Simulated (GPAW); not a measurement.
**ZnSe (Stilleite): second-harmonic generation and kin**

How strongly does ZnSe (Stilleite) double the frequency of light?

Main program and level: GPAW 26.7.0; DFT, PBE, plane-wave PAW (GPAW data sets), scalar-relativistic, independent-particle second-harmonic generation.

Report form: the programs' logs are mostly left out.

## Step 1: Starting point

It takes space group F-43m (No. 216, cubic). The conventional cell has a = 5.668 Å, b = 5.668 Å, c = 5.668 Å, α = 90.00°, β = 90.00°, γ = 90.00°. Nearest to Se lie 4 Zn at 2.45 Å. Zn has 4 Se at 2.45 Å nearest. Farther neighbours and most contacts between anions are not listed.

Coordinates:

```cif
data_structure
_symmetry_space_group_name_H-M 'F-43m'
_symmetry_Int_Tables_number 216
_cell_length_a 5.6676
_cell_length_b 5.6676
_cell_length_c 5.6676
_cell_angle_alpha 90.000
_cell_angle_beta 90.000
_cell_angle_gamma 90.000
_cell_volume 182.05
loop_
_atom_site_label
_atom_site_type_symbol
_atom_site_symmetry_multiplicity
_atom_site_Wyckoff_symbol
_atom_site_fract_x
_atom_site_fract_y
_atom_site_fract_z
_atom_site_occupancy
Se1 Se 4 c 0.25000 0.25000 0.25000 1
Zn1 Zn 4 a 0.00000 0.00000 0.00000 1
```

## Step 2: Ground state

The self-consistent density comes first; it also tells whether there is a gap, which decides the occupations and the need for a Drude term.

This step: DFT, PBE, plane-wave PAW (GPAW data sets), scalar-relativistic, ground state (GPAW 26.7.0).

File gs.py:

```python
from ase import Atoms
from ase.dft.bandgap import bandgap
from gpaw import GPAW, PW, FermiDirac

atoms = Atoms(['Se', 'Zn'],
              cell=[[0.000000000000, 2.833800000000, 2.833800000000],
                    [2.833800000000, 0.000000000000, 2.833800000000],
                    [2.833800000000, 2.833800000000, 0.000000000000]],
              scaled_positions=[[0.750000000000, 0.750000000000, 0.750000000000],
                                [0.000000000000, 0.000000000000, 0.000000000000]],
              pbc=[True, True, True])
atoms.calc = GPAW(mode=PW(500), xc='PBE', kpts={'size': (7, 7, 7), 'gamma': True},
                  occupations=FermiDirac(0.05), maxiter=150, txt='gs.txt')
print('energy (eV)', atoms.get_potential_energy())
print('Fermi level (eV)', atoms.calc.get_fermi_level())
print('valence electrons', atoms.calc.get_number_of_electrons())
print('gap (eV)', bandgap(atoms.calc, output=None)[0])
print('direct gap (eV)', bandgap(atoms.calc, direct=True, output=None)[0])
atoms.calc.write('gs.gpw')
```

On the command line:

```console
OMP_NUM_THREADS=1 python gs.py
```

The job ended after 7.9 s (1 thread of Arm Neoverse V1, shared host; peak memory 0.14 GiB).

This step gave:

```
energy                 : -6.095 eV
Fermi energy           : 4.552 eV
gap on the k-mesh      : 1.298 eV
direct gap on the mesh : 1.298 eV
electrons              : 18
```

There is a gap, 1.30 eV on this mesh (points off the mesh can give less).

## Step 3: Momentum matrix elements

First the matrix elements, on the mesh without point-group folding.

This step: DFT, PBE, plane-wave PAW (GPAW data sets), scalar-relativistic, bands at fixed density, momentum matrix elements (GPAW 26.7.0).

File nlo.py:

```python
from ase.dft.bandgap import bandgap
from gpaw import GPAW, FermiDirac
from gpaw.nlopt.matrixel import make_nlodata

calc = GPAW('gs.gpw').fixed_density(kpts={'size': (10, 10, 10), 'gamma': False}, nbands=27, convergence={'bands': 21},
                                    occupations=FermiDirac(0.001), symmetry={'point_group': False, 'time_reversal': True}, txt='nlo.txt')
print('gap (eV)', bandgap(calc, output=None)[0])
print('direct gap (eV)', bandgap(calc, direct=True, output=None)[0])
print('top band over the Fermi level (eV)', min(calc.get_eigenvalues(kpt=k)[20] for k in range(len(calc.get_ibz_k_points()))) - calc.get_fermi_level())
calc.write('nlo.gpw', mode='all')
make_nlodata('nlo.gpw', ni=0, nf=21).write('mml.npz')
```

On the command line:

```console
OMP_NUM_THREADS=1 python nlo.py
```

Run time: 4.7 min. Hardware: 1 thread; peak memory 0.58 GiB.

Numbers from this step:

* direct gap on the mesh: 1.608 eV

## Step 4: Second-harmonic generation

The second-order response, which needs sums over three bands.

This step: DFT, PBE, plane-wave PAW (GPAW data sets), scalar-relativistic, independent-particle second-harmonic generation (GPAW 26.7.0).

File shg.py:

```python
import numpy as np
from gpaw.mpi import world
from gpaw.nlopt.basic import NLOData
from gpaw.nlopt.shg import get_shg

nlodata = NLOData.load('mml.npz', comm=world)
w = np.linspace(0.05, 6, 121)
for pol in ['xyz']:
    x = get_shg(nlodata, freqs=w, eta=0.05, pol=pol, eshift=0, gauge='lg', out_name=f'shg_{pol}.npy')
    np.savetxt(f'shg_{pol}.txt', np.c_[w, x[1].real * 1e12, x[1].imag * 1e12], fmt='%.5g', header='eV, Re and Im chi(2) in pm/V')
```

On the command line:

```console
OMP_NUM_THREADS=1 python shg.py
```

Elapsed: 29 s, on 1 thread; peak memory 0.1 GiB.

Read-outs, printed or worked out from the files:

- largest chi(2) component at low energy: 80.25 pm/V
- largest chi(2) at a resonance: 513.1 pm/V

Table of |χ(2)(−2ω;ω,ω)|, xyz by pump photon energy:

| pump photon energy (eV) | \|χ(2)(−2ω;ω,ω)\|, xyz (pm/V) |
| --- | --- |
| 0.2 | 82.2 |
| 0.4 | 89.6 |
| 0.6 | 108 |
| 0.8 | 143 |
| 1.0 | 147 |
| 1.2 | 132 |
| 1.4 | 97.8 |
| 1.6 | 173 |
| 1.8 | 214 |
| 2.0 | 234 |
| 2.2 | 148 |
| 2.4 | 140 |
| 2.6 | 240 |
| 2.8 | 301 |
| 3.0 | 330 |
| 3.2 | 236 |
| 3.4 | 224 |
| 3.6 | 500 |
| 3.8 | 48.3 |
| 4.0 | 141 |
| 4.2 | 49.5 |
| 4.4 | 96.2 |
| 4.6 | 52.6 |
| 4.8 | 69.6 |
| 5.0 | 88.4 |
| 5.2 | 43.6 |
| 5.4 | 119 |
| 5.6 | 43.5 |
| 5.8 | 78.9 |
| 6.0 | 51.9 |

## Step 5: Shift current

Without inversion, absorption moves charge within the cell, which gives a direct current under uniform light.

This step: DFT, PBE, plane-wave PAW (GPAW data sets), scalar-relativistic, independent-particle shift current (GPAW 26.7.0).

File shift.py:

```python
import numpy as np
from gpaw.mpi import world
from gpaw.nlopt.basic import NLOData
from gpaw.nlopt.shift import get_shift

nlodata = NLOData.load('mml.npz', comm=world)
w = np.linspace(0.0, 8, 121)
for pol in ['xyz']:
    x = get_shift(nlodata, freqs=w, eta=0.2, pol=pol, eshift=0, Etol=0.01, out_name=f'shift_{pol}.npy')
    np.savetxt(f'shift_{pol}.txt', np.c_[w, x[1].real * 1e6], fmt='%.5g', header='eV, sigma in uA/V^2')
```

On the command line:

```console
OMP_NUM_THREADS=1 python shift.py
```

Run time: 1.9 s. Hardware: 1 thread; peak memory 0.1 GiB.

This step gave:

| Item | Value |
| --- | --- |
| largest shift conductivity in size | 36.46 uA/V² |

Table of shift-current conductivity, xyz by photon energy:

photon energy (eV), shift-current conductivity, xyz (uA/V²) and a bar:
```
      0.0        0.0 
      0.5        0.2 
      1.0        0.5 
      1.5        2.1 ##
      2.0        2.7 ##
      2.5        4.4 ####
      3.0        6.9 ######
      3.5        9.2 ########
      4.0       16.6 ##############
      4.5       20.2 ##################
      5.0       26.4 #######################
      5.5       34.5 ##############################
      6.0       28.9 #########################
      6.5       22.1 ###################
      7.0       19.5 #################
      7.5       17.3 ###############
      8.0        7.7 #######
```

## Step 6: What came out

* largest chi(2) component at low energy (second-harmonic generation, xyz): 80.2 pm/V
* largest shift conductivity in size (shift current): 36.5 uA/V²

In words: The largest component at low energy is 80.2 pm/V; the highest resonance of the components run reaches 513 pm/V on the program's fine grid, a height that hangs on mesh and broadening. Heights and fine structure depend on the k-mesh and the broadening typed. These are independent-particle sums without local fields or excitons, and a gap that is too small makes χ(2) too large.

[Machine, clock and banner lines and Python warnings are left out of the logs.]

[Logs are printed without paths, hosts, clocks, repeated set-up lines and the standing remarks that a program may print on its own settings, such as how far it seeks lower states.]

[Hosts, paths, dates, database ids (printed as entryN), source tags and the programs' standing remarks are cut or masked in the printed files.]
